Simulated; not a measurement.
## BAs (F-43m) under biaxial strain in the (111) plane

Wanted: the shifts of the zone-centre modes of BAs (F-43m) with strain.

Main program and level: unnamed code; DFT LDA, scalar-relativistic, plane waves, PAW; PAW set soft_1.

Most raw output is cut from this account.

## 1. The structure

The structure is cubic, space group F-43m (No. 216). The conventional cell has a = 4.777 Å, b = 4.777 Å, c = 4.777 Å, α = 90.00°, β = 90.00°, γ = 90.00°. Nearest to B lie 4 As at 2.07 Å. Nearest to As lie 4 B at 2.07 Å. Farther neighbours are not listed.

Structure file:

```cif
data_structure
_symmetry_space_group_name_H-M 'F-43m'
_symmetry_Int_Tables_number 216
_cell_length_a 4.7770
_cell_length_b 4.7770
_cell_length_c 4.7770
_cell_angle_alpha 90.000
_cell_angle_beta 90.000
_cell_angle_gamma 90.000
_cell_volume 109.01
loop_
_atom_site_label
_atom_site_type_symbol
_atom_site_symmetry_multiplicity
_atom_site_Wyckoff_symbol
_atom_site_fract_x
_atom_site_fract_y
_atom_site_fract_z
_atom_site_occupancy
B1 B 4 a 0.00000 0.00000 0.00000 1
As1 As 4 c 0.25000 0.25000 0.25000 1
```

## 2. Bringing the structure to rest

The cell and atoms are relaxed, since residual forces and stress would shift the frequencies.

input.yaml

```yaml
crystal:
  lattice:
    - [0.0, 2.3885, 2.3885]
    - [2.3885, 0.0, 2.3885]
    - [2.3885, 2.3885, 0.0]
  atoms:
    - { symbol: B, position: [0.0, 0.0, 0.0] }
    - { symbol: As, position: [0.75, 0.75, 0.75] }
kpoints:
  mp_grid: { grid: [10, 10, 10] }
hamiltonian:
  xc: lda
  pseudopotentials: { kind: paw, paw: { folder: soft_1 }, xc_functional: pbe }
scf:
  occupations: { method: gaussian, width: 0.02 }
output:
  forces: true
  stress: true
  eigenvalues: true
relax:
  adjacent_minimum: "off"
  f_tol: 0.005
  max_steps: 80
  cell: { stress_tol: 0.05 }
```

Command:

```bash
$ dft run input.yaml --threads 4 --pin off --max-ram 10240MiB --backend cpu --events-out ev --progress --plain --runs-dir out
```

The job ended after 11 s (4 threads of Intel Xeon at 2.50GHz (Skylake/Cascade Lake), shared host; peak memory 0.34 GiB).

The steps of the relaxation:

| step | energy less that of the first step (eV) | largest force component (eV/Å) | pressure (GPa) | volume (Å³) |
| --- | --- | --- | --- | --- |
| 1 | 0.0000 | 0.0000 | -3.96 | 27.25 |
| 2 | -0.0093 | 0.0000 | -1.10 | 26.69 |
| 3 | -0.0101 | 0.0000 | 0.05 | 26.48 |
| 4* | -0.0097 | 0.0000 | 0.03 | 26.48 |

Relaxation steps marked * repeat the geometry before them on a plane-wave basis chosen anew for their cell, so energy and pressure can jump there.

The run keeps the 24 symmetry operations that it works with, so distortions that break them were not tested.

| conventional cell, symmetrised | before | after | change |
| --- | --- | --- | --- |
| a (Å) | 4.777 | 4.731 | -1.0 % |
| b (Å) | 4.777 | 4.731 | -1.0 % |
| c (Å) | 4.777 | 4.731 | -1.0 % |
| volume (Å³/atom) | 13.63 | 13.24 | -2.8 % |

The relaxed structure:

```xyz
2
Lattice="0.0000 2.3657 2.3657 2.3657 0.0000 2.3657 2.3657 2.3657 0.0000" Properties=species:S:1:pos:R:3 pbc="T T T"
B     0.0000    0.0000    0.0000
As    3.5486    3.5486    3.5486
```

This step gave:

```
pressure          : 0.03049 GPa
gap on the k-mesh : 1.105 eV
volume per atom   : 13.24 Å³
```

In this step the volume went from 13.63 to 13.24 Å³/atom.

## 3. Tight relaxation

Phonons need small forces and stress, so the relaxation is finished with tight tolerances on 12×12×12 k points.

input.yaml, the sections that differ from step 2:

```yaml
crystal:
  lattice:
    - [0.0, 2.365712656, 2.365712656]
    - [2.365712656, 0.0, 2.365712656]
    - [2.365712656, 2.365712656, 0.0]
  atoms:
    - { symbol: B, position: [0.0, 0.0, 0.0] }
    - { symbol: As, position: [0.75, 0.75, 0.75] }
kpoints:
  mp_grid: { grid: [12, 12, 12] }
scf:
  occupations: { method: fixed }
relax:
  adjacent_minimum: "off"
  f_tol: 0.001
  max_steps: 60
  cell: { stress_tol: 0.01 }
# hamiltonian, output: as in step 2
```

It took 10 s on 4 threads; peak memory 0.36 GiB; 20 s of CPU time.

Little changed from the start: no atom moved by 0.005 Å and no cell edge by 0.1 %.

Numbers from this step:

| Property | Result |
| --- | --- |
| pressure | 0.009110 GPa |
| gap on the k-mesh | 1.111 eV |

The forces vanish by symmetry and the pressure is 0.009 GPa, within the tolerances set. The cell now holds 13.24 Å³/atom.

## 4. Zone-centre response at rest

The modes at rest are the reference of the series, and the response to a field gives the dielectric tensor and the Born charges.

input.yaml, the sections that differ from step 3:

```yaml
crystal:
  lattice:
    - [0.0, 2.3658309439, 2.3658309439]
    - [2.3658309439, 0.0, 2.3658309439]
    - [2.3658309439, 2.3658309439, 0.0]
  atoms:
    - { symbol: B, position: [0.0, 0.0, 0.0] }
    - { symbol: As, position: [0.75, 0.75, 0.75] }
output:
  eigenvalues: true
phonons:
  method: dfpt
  dielectric: true
  rigid_motions: translations
# kpoints, hamiltonian, scf: as in step 3
# relax: removed
```

Wall time 71 s (4 threads); peak memory 0.68 GiB.

Numbers from this step:

```yaml
sum_rule_residual_before_enforcement: 2.66e-4 eV/Å²
miss_of_the_charge_sum_rule: 3.56e-4 e
estimated_error_of_the_dielectric_tensor: 0.02750
estimated_error_of_the_born_charges: 0.01564 e
point_group: -43m
highest_optical_mode_at_the_zone_centre_no_lo_to_term: 699.9 cm⁻¹
lowest_optical_zone_centre_mode: 699.9 cm⁻¹
mean_high_frequency_dielectric_constant: 9.658
largest_born_charge_third_of_the_trace: -0.5392 e
mean_static_dielectric_constant: 9.774
top_of_the_zone_centre_spectrum_with_the_field: 704.1 cm⁻¹
```

Without the LO-TO term. Patterns of degenerate modes are one choice out of their space. Modes at Γ, with each element's share of the kinetic energy:

| mode | frequency (cm⁻¹) | symmetry | B % | As % |
| --- | --- | --- | --- | --- |
| 1 | 0.0 | acoustic | 13 | 87 |
| 2 | 0.0 | acoustic | 13 | 87 |
| 3 | 0.0 | acoustic | 13 | 87 |
| 4 | 699.9 | T2 | 87 | 13 |
| 5 | 699.9 | T2 | 87 | 13 |
| 6 | 699.9 | T2 | 87 | 13 |

Displacements in mode 6 (699.9 cm⁻¹), the largest set to 1:
```
B1   0.00  1.00  0.01
As2  0.00 -0.14  0.00
```

Optical modes at the zone centre, without and with the macroscopic field of the longitudinal modes; each column is sorted by frequency, so a row need not hold one and the same mode. Modes with and without the field, by row:

| rank among optical modes | no field (cm⁻¹) | q along (1, 0, 0) (cm⁻¹) |
| --- | --- | --- |
| 1 | 699.9 | 699.9 |
| 2 | 699.9 | 699.9 |
| 3 | 699.9 | 704.1 |

Born charge (rows field, columns displacement) (e), principal values of the symmetric part by kind of site:

| atom | atoms with these values | low | middle | high | mean |
| --- | --- | --- | --- | --- | --- |
| B1 | 1 | -0.5392 | -0.5392 | -0.5392 | -0.5392 |
| As2 | 1 | 0.5392 | 0.5392 | 0.5392 | 0.5392 |

In full for B1:

```
-0.5392  0.0000  0.0000
 0.0000 -0.5392  0.0000
 0.0000  0.0000 -0.5392
```

High-frequency dielectric tensor:

```
9.66 0.00 0.00
0.00 9.66 0.00
0.00 0.00 9.66
```

Static dielectric tensor (ions relaxed, fixed cell):

```
9.77 0.00 0.00
0.00 9.77 0.00
0.00 0.00 9.77
```

Transverse modes. Infrared lines, with heights relative to the strongest:

| position (cm⁻¹) | label | relative intensity |
| --- | --- | --- |
| 700 | T2 | 100 |

Before it was imposed, the acoustic sum rule was missed by 2.7e-4 eV/Å² and the charge sum rule by 3.6e-4 e. Small misses are needed for a sound result but don't prove that mesh and cutoff are converged. The lowest optical mode is real, 700 cm⁻¹.

## 5. Relaxation of a member: biaxial strain of +4 % in the (111) plane

The cell takes a biaxial strain of +4 % in the (111) plane. The strained lengths are held, while the rest of the cell and the atoms relax.

input.yaml

```yaml
crystal:
  lattice:
    - [-0.0736994682, 2.3867647136, 2.3867647136]
    - [2.3867647136, -0.0736994682, 2.3867647136]
    - [2.3867647136, 2.3867647136, -0.0736994682]
  atoms:
    - { symbol: B, position: [0.0010375238, 0.0010375238, 0.0010375238] }
    - { symbol: As, position: [0.7489624762, 0.7489624762, 0.7489624762] }
  conventional_axes: [[-1, 1, 0], [0, -1, 1], [1, 1, 1]]
kpoints:
  mp_grid: { grid: [12, 12, 12] }
hamiltonian:
  xc: lda
  pseudopotentials: { kind: paw, paw: { folder: soft_1 }, xc_functional: pbe }
scf:
  occupations: { method: gaussian, width: 0.02 }
output:
  forces: true
  stress: true
  eigenvalues: true
relax:
  adjacent_minimum: "off"
  f_tol: 0.001
  max_steps: 60
  cell: { stress_tol: 0.01, fix: [a, b, gamma] }
```

Wall time 19 s (4 threads); peak memory 0.45 GiB; 66 s of CPU time.

The steps of the relaxation:

| step | energy less that of the first step (eV) | largest force component (eV/Å) | pressure (GPa) | volume (Å³) |
| --- | --- | --- | --- | --- |
| 1 | 0.0000 | 0.0317 | -8.85 | 28.45 |
| 2 | -0.0002 | 0.0090 | -8.50 | 28.36 |
| 3 | -0.0002 | 0.0025 | -8.62 | 28.39 |
| 4 | -0.0002 | 0.0002 | -8.63 | 28.39 |
| 5* | -0.0002 | 0.0002 | -8.63 | 28.39 |

Relaxation steps marked * repeat the geometry before them on a plane-wave basis chosen anew for their cell, so energy and pressure can jump there.

Forces are held to the 6 operations that the run works with; a distortion that breaks them can't arise in this run.

| conventional cell, symmetrised | before | after | change |
| --- | --- | --- | --- |
| a (Å) | 3.480 | 3.480 | +0.0 % |
| b (Å) | 3.480 | 3.480 | +0.0 % |
| c (Å) | 8.140 | 8.123 | -0.2 % |
| volume (Å³/atom) | 14.23 | 14.20 | -0.2 % |

The relaxed structure:

```cif
data_structure
_symmetry_space_group_name_H-M 'P 1'
_symmetry_Int_Tables_number 1
_cell_length_a 3.3717
_cell_length_b 3.3717
_cell_length_c 3.3717
_cell_angle_alpha 62.130
_cell_angle_beta 62.130
_cell_angle_gamma 62.130
_cell_volume 28.39
loop_
_atom_site_label
_atom_site_type_symbol
_atom_site_fract_x
_atom_site_fract_y
_atom_site_fract_z
_atom_site_occupancy
B1 B 0.00132 0.00132 0.00132 1
As2 As 0.74868 0.74868 0.74868 1
```

This step gave:

```yaml
pressure: -8.635 GPa
gap_on_the_k_mesh: 0.9029 eV
volume_per_atom: 14.20 Å³
```

The largest force component left is 0.18 meV/Å.

## 6. Zone-centre modes of the member: biaxial strain of +4 % in the (111) plane

The zone-centre modes follow for biaxial strain of +4 % in the (111) plane, with the response to a field.

input.yaml, the sections that differ from step 5:

```yaml
crystal:
  lattice:
    - [-0.0769615226, 2.3835026592, 2.3835026592]
    - [2.3835026592, -0.0769615226, 2.3835026592]
    - [2.3835026592, 2.3835026592, -0.0769615226]
  atoms:
    - { symbol: B, position: [0.0013215139, 0.0013215139, 0.0013215139] }
    - { symbol: As, position: [0.7486784861, 0.7486784861, 0.7486784861] }
scf:
  occupations: { method: fixed }
output:
  eigenvalues: true
phonons:
  method: dfpt
  dielectric: true
  rigid_motions: translations
# kpoints, hamiltonian: as in step 5
# relax: removed
```

Run time: 62 s. Hardware: 4 threads; peak memory 0.92 GiB.

This step gave:

```
sum-rule residual before enforcement                    : 2.56e-5 eV/Å²
miss of the charge sum rule                             : 0.002761 e
estimated error of the dielectric tensor                : 0.03462
estimated error of the Born charges                     : 0.01744 e
point group                                             : 3m
highest optical mode at the zone centre (no LO-TO term) : 685.6 cm⁻¹
lowest optical zone-centre mode                         : 633.4 cm⁻¹
mean high-frequency dielectric constant                 : 10.06
largest Born charge (third of the trace)                : -0.3319 e
mean static dielectric constant                         : 10.11
top of the zone-centre spectrum with the field          : 686.4 cm⁻¹
```

Without the LO-TO term. Patterns of degenerate modes are one choice out of their space. Modes at Γ, with each element's share of the kinetic energy:

| mode | frequency (cm⁻¹) | symmetry | B % | As % |
| --- | --- | --- | --- | --- |
| 1 | 0.0 | acoustic | 13 | 87 |
| 2 | 0.0 | acoustic | 13 | 87 |
| 3 | 0.0 | acoustic | 13 | 87 |
| 4 | 633.4 | E | 87 | 13 |
| 5 | 633.4 | E | 87 | 13 |
| 6 | 685.6 | A1 | 87 | 13 |

Displacements in mode 4 (633.4 cm⁻¹), the largest set to 1:
```
B1  -0.83 -0.17  1.00
As2  0.12  0.02 -0.14
```

Displacements in mode 6 (685.6 cm⁻¹), the largest set to 1:
```
B1   1.00  1.00  1.00
As2 -0.14 -0.14 -0.14
```

Transverse modes. Lines of the infrared spectrum (strongest = 100):

| position (cm⁻¹) | label | relative intensity |
| --- | --- | --- |
| 633 | E | 100 |
| 686 | A1 | 99 |

Without the LO-TO term the lowest optical mode is real, 633 cm⁻¹, and the highest lies at 685.6 cm⁻¹.

For the highest optical mode at the zone centre (no LO-TO term), step 4 gave 700 cm⁻¹; this run, with strain 4 %, gives 686 cm⁻¹ (-2 %).

## 7. Relaxation of a member: biaxial strain of -4 % in the (111) plane

The cell takes a biaxial strain of -4 % in the (111) plane. The strained lengths are held, while the rest of the cell and the atoms relax.

input.yaml

```yaml
crystal:
  lattice:
    - [0.075310951, 2.3465086572, 2.3465086572]
    - [2.3465086572, 0.075310951, 2.3465086572]
    - [2.3465086572, 2.3465086572, 0.075310951]
  atoms:
    - { symbol: B, position: [-0.0013372796, -0.0013372796, -0.0013372796] }
    - { symbol: As, position: [0.7513372796, 0.7513372796, 0.7513372796] }
  conventional_axes: [[-1, 1, 0], [0, -1, 1], [1, 1, 1]]
kpoints:
  mp_grid: { grid: [12, 12, 12] }
hamiltonian:
  xc: lda
  pseudopotentials: { kind: paw, paw: { folder: soft_1 }, xc_functional: pbe }
scf:
  occupations: { method: gaussian, width: 0.02 }
output:
  forces: true
  stress: true
  eigenvalues: true
relax:
  adjacent_minimum: "off"
  f_tol: 0.001
  max_steps: 60
  cell: { stress_tol: 0.01, fix: [a, b, gamma] }
```

The job ended after 20 s (4 threads; peak memory 0.43 GiB; 72 s of CPU time).

(Continued in part 2 of 2.)

[Logs are printed without paths, hosts, clocks, repeated set-up lines and the standing remarks that a program may print on its own settings, such as how far it seeks lower states.]

[Hosts, paths, dates, database ids (printed as entryN), source tags and the programs' standing remarks are cut or masked in the printed files.]
